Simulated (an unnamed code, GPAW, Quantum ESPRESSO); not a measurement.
# Simulated XPS, UPS and emission spectra of NbP, part 3 of 9

Aim: the valence spectrum of NbP from He I to hard X-rays, and which orbitals make each feature.

unnamed code, Quantum ESPRESSO 7.5 and GPAW 26.7.0; DFT, PBE, plane-wave PAW, default files, scalar-relativistic (the session's first sound run).

So far. Step 2 (Self-consistent run, DOS and bands): The DOS rests on a finite mesh, so a small value at the Fermi level is uncertain. At the Fermi level the DOS is 0.09 states/eV a cell, a small value. Step 3 (With spin–orbit coupling): Of the bands kept, 3 cross the Fermi level on this path (spinor bands, one electron each).

**5. With LDA**

This step: DFT, LDA, plane-wave PAW, default files, scalar-relativistic (unnamed code).

The run is repeated with LDA on the same cell, to see how much the levels hang on the functional.

input.yaml

```yaml
crystal:
  lattice:
    - [-1.6749232544, 1.6749232544, 5.7401081759]
    - [1.6749232544, -1.6749232544, 5.7401081759]
    - [1.6749232544, 1.6749232544, -5.7401081759]
  atoms:
    - { symbol: Nb, position: [0.2498808, 0.7498808, 0.5] }
    - { symbol: Nb, position: [0.4998808, 0.4998808, 0.0] }
    - { symbol: P, position: [0.83274777, 0.33274777, 0.5] }
    - { symbol: P, position: [0.08274777, 0.08274777, 0.0] }
kpoints:
  mp_grid: { grid: [10, 10, 10] }
  band_path:
    path:
      - [[0.0, 0.0, 0.0], [0.0, 0.0, 0.5], [0.25, 0.25, 0.25], [0.0, 0.5, 0.0], [0.0, 0.0, 0.0], [0.5, 0.5, -0.5], [0.271286, 0.728714, -0.271286]]
      - [[-0.271286, 0.271286, 0.271286], [0.0, 0.0, 0.0]]
      - [[0.0, 0.0, 0.5], [-0.042572, 0.042572, 0.5]]
      - [[0.5, 0.5, -0.042572], [0.5, 0.5, -0.5]]
    npoints: 10
scf:
  occupations: { method: fermi_dirac, width: 0.02 }
  n_extra_bands: 12
hamiltonian:
  xc: lda
  pseudopotentials: { kind: paw }
output:
  forces: true
  stress: true
  dos:
    projected: true
    de: 0.05
    e_range: [-30, 12]
    nscf_kmesh: { grid: [18, 18, 18] }
  fatbands: true
```

Command:

```bash
$ dft run input.yaml --threads 4 --pin off --max-ram 8192MiB --backend cpu --events-out ev --progress --plain --runs-dir out
```

Numbers of over 12 decimals in the logs are rounded to 6 here.

The log of the run:

```text
[...]
Crystal: 4 atoms, lattice volume = 64.412 Å³
Basis set: ecut = 420 eV, 1231 PW (Γ), FFT grids on a1+a3, a2+a3, a3
Bands: 30, of which v1, the nominal top of the filled ones, is band 18 counted from 1 (17 counted from 0)
Symmetry: 8 space group operations
[...]
k-points: 102 of 1000 (time reversal used)
[...]
SCF iter   1: F=—  HF=-10341.490566 eV  |F-HF|=—  |Δ(HF+E_count)|=         —  Δρ=9.84e-3  dr2=3.16e-2  ethr=1.77e-3  ⟨swp⟩=6.0  Hψ=15104  notcnv=0  defer=49
[...]
SCF iter   6: F=-10341.483609 eV  HF=-10341.483609 eV  |F-HF|=2.43e-9  |Δ(HF+E_count)|=   1.06e-8  Δρ=3.21e-6  dr2=4.87e-9  ethr=2.78e-10  ⟨swp⟩=9.2  Hψ=12991  notcnv=0
SCF 1 converged in 6 iterations: F = -10341.483609 eV  dr2 = 4.87e-9
[...]
SCF converged after 6 iterations
Free energy (F): -10341.483609 eV
[...]
Internal energy: -10341.482574 eV  (E = F + TS)
E sigma→0 (E₀):  -10341.483092 eV
Entropy (-TS):   -0.001035 eV (-0.259 meV/atom)
Fermi energy:    14.589906 eV
[...]
--- Forces (eV/Å), atoms counted from 1 ---
  atom   1  Nb     0.00000000    -0.00000000     0.01082928
  atom   2  Nb    -0.00000000    -0.00000000     0.01082928
  atom   3  P      0.00000000     0.00000000    -0.01081694
  atom   4  P     -0.00000000    -0.00000000    -0.01081694
  max |Σ_I F_I| component: 2.47e-5 eV/Å
--- Stress (GPa, compression-positive) ---
       -9.503456      -0.000000      -0.000000
       -0.000000      -9.503456      -0.000000
       -0.000000      -0.000000      -9.011254
  P = ⅓ Tr σ = -9.3394 GPa (-93.394 kbar)
--- Band table (eV; the first three rows and the last of 102) ---
  k-point 0: bands = [... 14 lower, 12.4658, 12.8770, 13.2573, 13.2573, 15.4188, 16.1798, 17.2290, 17.7283, ... 8 higher]
  k-point 1: bands = [... 14 lower, 12.2362, 12.7367, 13.3716, 13.5000, 15.0530, 15.5968, 17.2305, 17.2953, ... 8 higher]
  k-point 2: bands = [... 14 lower, 11.7534, 12.8684, 13.7882, 13.9158, 14.7369, 15.1955, 16.6680, 17.6843, ... 8 higher]
  k-point 101: bands = [... 14 lower, 11.9343, 11.9343, 14.1042, 14.1042, 15.7745, 15.7745, 16.8762, 16.8762, ... 8 higher]
```

Run time: 22 s. Hardware: 4 threads of Arm Neoverse V2, shared host; peak memory 0.65 GiB; 85 s of CPU time.

Numbers from this step:

| Item | Value |
| --- | --- |
| free energy | -10341.4836 eV |
| energy at zero smearing | -10341.4831 eV |
| smearing term TS | 0.001035 eV |
| Fermi energy | 14.59 eV |
| pressure | -9.339 GPa |
| DOS at the Fermi level | 0.0925 states/eV/cell |

Electronic bands along the path, in eV, zero at the Fermi level; # counts the bands kept:

| point | #7 | #8 | #9 | #10 | #11 | #12 | #13 | #14 |
| --- | --- | --- | --- | --- | --- | --- | --- | --- |
| Γ | -2.13 | -1.72 | -1.34 | -1.34 | 0.82 | 1.59 | 2.63 | 3.13 |
| halfway | -3.09 | -1.94 | -0.69 | -0.59 | 0.14 | 1.16 | 1.91 | 3.28 |
| X | -2.81 | -2.81 | -0.41 | -0.41 | 2.94 | 2.94 | 3.05 | 3.05 |
| halfway | -2.84 | -2.84 | -0.40 | -0.40 | 2.94 | 2.94 | 3.04 | 3.04 |
| P | -2.86 | -2.86 | -0.39 | -0.39 | 2.95 | 2.95 | 3.02 | 3.02 |
| halfway | -2.76 | -2.52 | -0.89 | -0.76 | 1.19 | 2.46 | 2.79 | 3.11 |
| N | -2.29 | -1.84 | -1.51 | -0.12 | 0.07 | 1.30 | 2.42 | 2.61 |
| halfway | -1.79 | -1.79 | -1.62 | -0.57 | 0.28 | 1.09 | 1.62 | 2.50 |
| Γ | -2.13 | -1.72 | -1.34 | -1.34 | 0.82 | 1.59 | 2.63 | 3.13 |
| halfway | -2.41 | -2.08 | -0.88 | -0.88 | 0.93 | 1.46 | 2.68 | 2.68 |
| M | -2.66 | -2.66 | -0.49 | -0.49 | 1.18 | 1.18 | 2.28 | 2.28 |
| halfway | -2.60 | -1.89 | -1.57 | 0.03 | 0.32 | 1.21 | 2.09 | 2.67 |
| S | -2.27 | -2.17 | -1.45 | -0.15 | 0.13 | 1.61 | 2.37 | 2.66 |
| jump to S0 | -2.27 | -2.17 | -1.45 | -0.15 | 0.13 | 1.61 | 2.37 | 2.66 |
| halfway | -1.81 | -1.62 | -1.52 | -0.70 | 0.31 | 0.96 | 1.63 | 2.49 |
| Γ | -2.13 | -1.72 | -1.34 | -1.34 | 0.82 | 1.59 | 2.63 | 3.13 |
| jump to X | -2.81 | -2.81 | -0.41 | -0.41 | 2.94 | 2.94 | 3.05 | 3.05 |
| halfway | -2.81 | -2.81 | -0.42 | -0.42 | 2.86 | 2.86 | 3.09 | 3.09 |
| R | -2.79 | -2.79 | -0.46 | -0.46 | 2.73 | 2.73 | 3.11 | 3.11 |
| jump to G | -2.79 | -2.79 | -0.46 | -0.46 | 2.73 | 2.73 | 3.11 | 3.11 |
| halfway | -2.66 | -2.66 | -0.99 | -0.99 | 1.66 | 1.66 | 2.32 | 2.32 |
| M | -2.66 | -2.66 | -0.49 | -0.49 | 1.18 | 1.18 | 2.28 | 2.28 |

Of the projections kept (Nb s, Nb d, P s, P p, not projected), the largest for each band there; the rest of the weight can lie on other orbitals:

| point | #7 | #8 | #9 | #10 | #11 | #12 | #13 | #14 |
| --- | --- | --- | --- | --- | --- | --- | --- | --- |
| Γ | Nb d 0.90 | Nb d 0.89 | P p 0.53 | P p 0.53 | Nb d 0.97 | Nb d 0.98 | Nb d 0.60 | Nb d 0.49 |
| X | P p 0.65 | P p 0.65 | Nb d 0.60 | Nb d 0.60 | Nb d 0.93 | Nb d 0.93 | Nb d 0.85 | Nb d 0.85 |
| P | P p 0.59 | P p 0.59 | Nb d 0.56 | Nb d 0.56 | Nb d 0.92 | Nb d 0.92 | Nb d 0.90 | Nb d 0.90 |
| N | Nb d 0.60 | P p 0.55 | Nb d 0.92 | Nb d 0.55 | Nb d 0.97 | Nb d 0.92 | Nb d 0.63 | Nb d 0.84 |
| Γ | Nb d 0.90 | Nb d 0.89 | P p 0.53 | P p 0.53 | Nb d 0.97 | Nb d 0.98 | Nb d 0.60 | Nb d 0.49 |
| M | Nb d 0.93 | Nb d 0.93 | P p 0.93 | P p 0.93 | Nb d 0.98 | Nb d 0.98 | Nb d 0.96 | Nb d 0.96 |

Maxima picked by a test of local sharpness, so broad peaks and shoulders can be missing; peaks within 0.45 eV of a curve's cut are left out. Valence peaks, by row:

```
photon energy (eV)  binding energy (eV)  height (% of the maximum within 13 eV)  main shell  its share (%)
              21.2                 10.2                                   36.75       Nb 4d          95.81
              21.2                  5.2                                   47.97       Nb 4d          89.33
              21.2                  2.4                                   71.75       Nb 4d          92.47
              21.2                 0.65                                     100       Nb 4d          98.61
               150                 10.2                                   93.12        P 3s          72.82
               150                  5.2                                   78.76        P 3p          61.77
               150                 2.75                                     100        P 3p          57.66
               150                 0.65                                   77.27       Nb 4d          82.06
              1254                 10.2                                     100        P 3s          70.27
              1254                  5.2                                   50.38       Nb 4d          67.82
              1254                  2.7                                    67.9       Nb 4d          75.53
              1254                  2.4                                   67.97       Nb 4d          77.82
              1254                 0.65                                   84.03       Nb 4d          93.56
              1487                 10.2                                     100        P 3s          72.58
              1487                  5.2                                   46.33       Nb 4d          67.56
              1487                  2.7                                   62.04       Nb 4d          75.72
              1487                  2.4                                   62.12       Nb 4d             78
              1487                  0.7                                   77.22       Nb 4d          93.25
              5415                 10.2                                     100        P 3s          87.62
              5415                  5.2                                   22.12       Nb 4d          52.53
              5415                 2.75                                   25.12       Nb 4d          69.09
              5415                  0.7                                    31.7       Nb 4d          84.33
```

Spectra as before, but with a recipe of its own (widths, and in some runs the light), which changes peak heights and what is resolved: Gaussian 0.2 eV, Lorentzian 0.2 eV plus 0 times the binding energy, unpolarised light, analyser at 54.7°, Fermi edge at 20 K; some photon energies differ too.

The two runs compared:

| quantity | this run | base run | difference |
| --- | --- | --- | --- |
| DOS at the Fermi level (states/eV/cell) | 0.0925 | 0.0896 | 0.0029 |

**6. The same cell in Quantum ESPRESSO**

This step: DFT, PBE, plane waves, ultrasoft GBRV pseudopotentials, scalar-relativistic (Quantum ESPRESSO 7.5).

The main run's cell is run in Quantum ESPRESSO, with other potentials, to see which digits hang on the program.

scf.in

```
&control
  calculation = 'scf'
  prefix = 'pes'
  outdir = './tmp'
  pseudo_dir = './pp'
  tprnfor = .true.
  tstress = .true.
/
&system
  ibrav = 0
  nat = 4
  ntyp = 2
  ecutwfc = 40.0
  ecutrho = 200.0
  occupations = 'smearing'
  nbnd = 30
  smearing = 'fd'
  degauss = 0.00147
/
&electrons
  conv_thr = 4e-09
  mixing_beta = 0.5
  electron_maxstep = 120
/
ATOMIC_SPECIES
Nb 92.9064 nb_pbe_v1.uspp.F.UPF
P 30.9738 p_pbe_v1.5.uspp.F.UPF
CELL_PARAMETERS angstrom
 -1.674923254 1.674923254 5.740108176
 1.674923254 -1.674923254 5.740108176
 1.674923254 1.674923254 -5.740108176
ATOMIC_POSITIONS crystal
Nb 0.249880800 0.749880800 0.500000000
Nb 0.499880800 0.499880800 0.000000000
P 0.832747770 0.332747770 0.500000000
P 0.082747770 0.082747770 0.000000000
K_POINTS automatic
10 10 10 0 0 0
```

Command:

```bash
$ OMP_NUM_THREADS=1 mpirun -n 4 pw.x -nk 4 -in scf.in > scf.out
```

The log of the run:

```text
Program PWSCF v.7.5 starts

     This program is part of the open-source Quantum ESPRESSO suite
     for quantum simulation of materials; please cite
         "P. Giannozzi et al., J. Phys.:Condens. Matter 21 395502 (2009);
         "P. Giannozzi et al., J. Phys.:Condens. Matter 29 465901 (2017);
         "P. Giannozzi et al., J. Chem. Phys. 152 154105 (2020);
          URL
     in publications or presentations arising from this work. More details at

     Parallel version (MPI & OpenMP), running on       4 processor cores
     Number of MPI processes:                 4
     Threads/MPI process:                     1

     MPI processes distributed on     1 nodes
     188882 MiB available memory on the printing compute node when the environment starts

     Current dimensions of program PWSCF are:
     Max number of different atomic species (ntypx) = 10
     Max number of k-points (npk) =  40000
     Max angular momentum in pseudopotentials (lmaxx) =  4
     Message from routine setup:
     using ibrav=0 with symmetry is DISCOURAGED, use correct ibrav instead

     K-points division:     npool     =       4
     Subspace diagonalization in iterative solution of the eigenvalue problem:
     a serial algorithm will be used

     G-vector sticks info
     --------------------
     sticks:   dense  smooth     PW     G-vecs:    dense   smooth      PW
     Sum        1541    1233    465                20749    14839    3419

     Using Slab Decomposition

     bravais-lattice index     =            0
     lattice parameter (alat)  =      11.7345  a.u.
     unit-cell volume          =     434.6768 (a.u.)^3
     number of atoms/cell      =            4
     number of atomic types    =            2
     number of electrons       =        36.00
     number of Kohn-Sham states=           30
     kinetic-energy cutoff     =      40.0000  Ry
     charge density cutoff     =     200.0000  Ry
     scf convergence threshold =      4.0E-09
     mixing beta               =       0.5000
     number of iterations used =            8  plain     mixing
     Exchange-correlation=  SLA  PW   PBX  PBC
                           (   1   4   3   4   0   0   0)

     celldm(1)=  11.734511  celldm(2)=   0.000000  celldm(3)=   0.000000
     celldm(4)=   0.000000  celldm(5)=   0.000000  celldm(6)=   0.000000

     crystal axes: (cart. coord. in units of alat)
               a(1) = (  -0.269730   0.269730   0.924387 )
               a(2) = (   0.269730  -0.269730   0.924387 )
               a(3) = (   0.269730   0.269730  -0.924387 )

     reciprocal axes: (cart. coord. in units 2 pi/alat)
               b(1) = (  0.000000  1.853708  0.540899 )
               b(2) = (  1.853708  0.000000  0.540899 )
               b(3) = (  1.853708  1.853708  0.000000 )

     PseudoPot. # 1 for Nb read from file:
     ./pp/nb_pbe_v1.uspp.F.UPF
     Pseudo is Ultrasoft + core correction, Zval = 13.0
     Generated by new atomic code, or converted to UPF format
     Using radial grid of  887 points,  6 beta functions with:
                l(1) =   0
                l(2) =   0
                l(3) =   1
                l(4) =   1
                l(5) =   2
                l(6) =   2
     Q(r) pseudized with  6 coefficients,  rinner =    1.000   1.000   1.000
                                                       1.000   1.000

     PseudoPot. # 2 for P  read from file:
     ./pp/p_pbe_v1.5.uspp.F.UPF
     Pseudo is Ultrasoft + core correction, Zval =  5.0
     Generated by new atomic code, or converted to UPF format
     Using radial grid of  903 points,  6 beta functions with:
                l(1) =   0
                l(2) =   0
                l(3) =   1
                l(4) =   1
                l(5) =   2
                l(6) =   2
     Q(r) pseudized with  8 coefficients,  rinner =    1.300   1.300   1.300
                                                       1.300   1.300

     atomic species   valence    mass     pseudopotential
     Nb               13.00    92.90640     Nb( 1.00)
     P                 5.00    30.97380     P ( 1.00)

      8 Sym. Ops. (no inversion) found ( 4 have fractional translation)

   Cartesian axes

     site n.     atom                  positions (alat units)
         1        Nb     tau(   1) = (   0.2697297   0.0000000   0.4619732  )
         2        Nb     tau(   2) = (  -0.0000000   0.0000000   0.9241669  )
         3        P      tau(   3) = (   0.0000000   0.2697297   0.6151756  )
         4        P      tau(   4) = (   0.0000000  -0.0000000   0.1529820  )

     number of k points=   102  Fermi-Dirac smearing, width (Ry)=  0.0015

     Number of k-points >= 100: set verbosity='high' to print them.

     Dense  grid:    20749 G-vectors     FFT dimensions: (  60,  60,  54)

     Smooth grid:    14839 G-vectors     FFT dimensions: (  48,  48,  48)

     Check: negative core charge=   -0.000001

     Initial potential from superposition of free atoms

     starting charge      35.9942, renormalised to      36.0000
     Starting wfcs are   34 randomized atomic wfcs

     Self-consistent Calculation

     iteration #  1     ecut=    40.00 Ry     beta= 0.50
     Davidson diagonalization with overlap
     ethr =  1.00E-02,  avg # of iterations =  5.1

     total energy              =    -266.99547999 Ry
     estimated scf accuracy    <       0.60100180 Ry

     iteration #  2     ecut=    40.00 Ry     beta= 0.50
     Davidson diagonalization with overlap
     ethr =  1.67E-03,  avg # of iterations =  2.0

     total energy              =    -267.15954488 Ry
     estimated scf accuracy    <       0.22259691 Ry

     iteration #  3     ecut=    40.00 Ry     beta= 0.50
     Davidson diagonalization with overlap
     ethr =  6.18E-04,  avg # of iterations =  1.1

     total energy              =    -267.20314797 Ry
     estimated scf accuracy    <       0.00578906 Ry

     iteration #  4     ecut=    40.00 Ry     beta= 0.50
     Davidson diagonalization with overlap
     ethr =  1.61E-05,  avg # of iterations =  6.4

     total energy              =    -267.20399186 Ry
     estimated scf accuracy    <       0.00023511 Ry

     iteration #  5     ecut=    40.00 Ry     beta= 0.50
     Davidson diagonalization with overlap
     ethr =  6.53E-07,  avg # of iterations =  5.7

     total energy              =    -267.20412115 Ry
     estimated scf accuracy    <       0.00006279 Ry

     iteration #  6     ecut=    40.00 Ry     beta= 0.50
     Davidson diagonalization with overlap
     ethr =  1.74E-07,  avg # of iterations =  2.1

     total energy              =    -267.20413325 Ry
     estimated scf accuracy    <       0.00000076 Ry

     iteration #  7     ecut=    40.00 Ry     beta= 0.50
     Davidson diagonalization with overlap
     ethr =  2.12E-09,  avg # of iterations =  5.1

     total energy              =    -267.20413467 Ry
     estimated scf accuracy    <       0.00000002 Ry

     iteration #  8     ecut=    40.00 Ry     beta= 0.50
     Davidson diagonalization with overlap
     ethr =  5.20E-11,  avg # of iterations =  4.4

     End of self-consistent calculation

     Number of k-points >= 100: set verbosity='high' to print the bands.

     the Fermi energy is    14.9299 ev

!    total energy              =    -267.20413468 Ry
     estimated scf accuracy    <          1.5E-09 Ry
     smearing contrib. (-TS)   =      -0.00007431 Ry
     internal energy E=F+TS    =    -267.20406037 Ry

     The total energy is F=E-TS. E is the sum of the following terms:
     one-electron contribution =     -42.25760982 Ry
     hartree contribution      =      39.33375943 Ry
     xc contribution           =     -48.93994245 Ry
     ewald contribution        =    -215.34026754 Ry

     convergence has been achieved in   8 iterations

     Forces acting on atoms (cartesian axes, Ry/au):

     atom    1 type  1   force =     0.00000000    0.00000000    0.00045567
     atom    2 type  1   force =    -0.00000000    0.00000000    0.00045567
     atom    3 type  2   force =     0.00000000    0.00000000   -0.00045567
     atom    4 type  2   force =    -0.00000000   -0.00000000   -0.00045567

     Total force =     0.000911     Total SCF correction =     0.000002

     Computing stress (Cartesian axis) and pressure

          total   stress  (Ry/bohr**3)                   (kbar)     P=      -13.60
  -0.00009076  -0.00000000  -0.00000000          -13.35       -0.00       -0.00
  -0.00000000  -0.00009076  -0.00000000           -0.00      -13.35       -0.00
  -0.00000000  -0.00000000  -0.00009578           -0.00       -0.00      -14.09

     XML data file, charge density, pseudopotentials, collected wavefunctions

     Called by init_run:

     Called by electrons:

     Called by c_bands:

     Called by *egterg:

     Called by h_psi:

     General routines

     Parallel routines

=------------------------------------------------------------------------------=
   JOB DONE.
=------------------------------------------------------------------------------=
```

This step gave:

```
free energy  : -3635.4975 eV
Fermi energy : 14.93 eV
pressure     : -1.360 GPa
```

The run ends at a pressure of -1.36 GPa, with forces up to 0.012 eV/Å.

(Continued in part 4 of 9.)

[Logs are printed without paths, hosts, clocks, repeated set-up lines and the standing remarks that a program may print on its own settings, such as how far it seeks lower states.]

[Hosts, paths, dates, database ids (printed as entryN), source tags and the programs' standing remarks are cut or masked in the printed files.]

[Maps of the electrostatic potential energy from the unnamed code leave out the sawtooth potential of an applied field or a dipole correction, so their vacuum need not be flat; work functions include it.]

[Peak lists hold at most the 14 tallest peaks of each spectrum; further lines can be left out.]
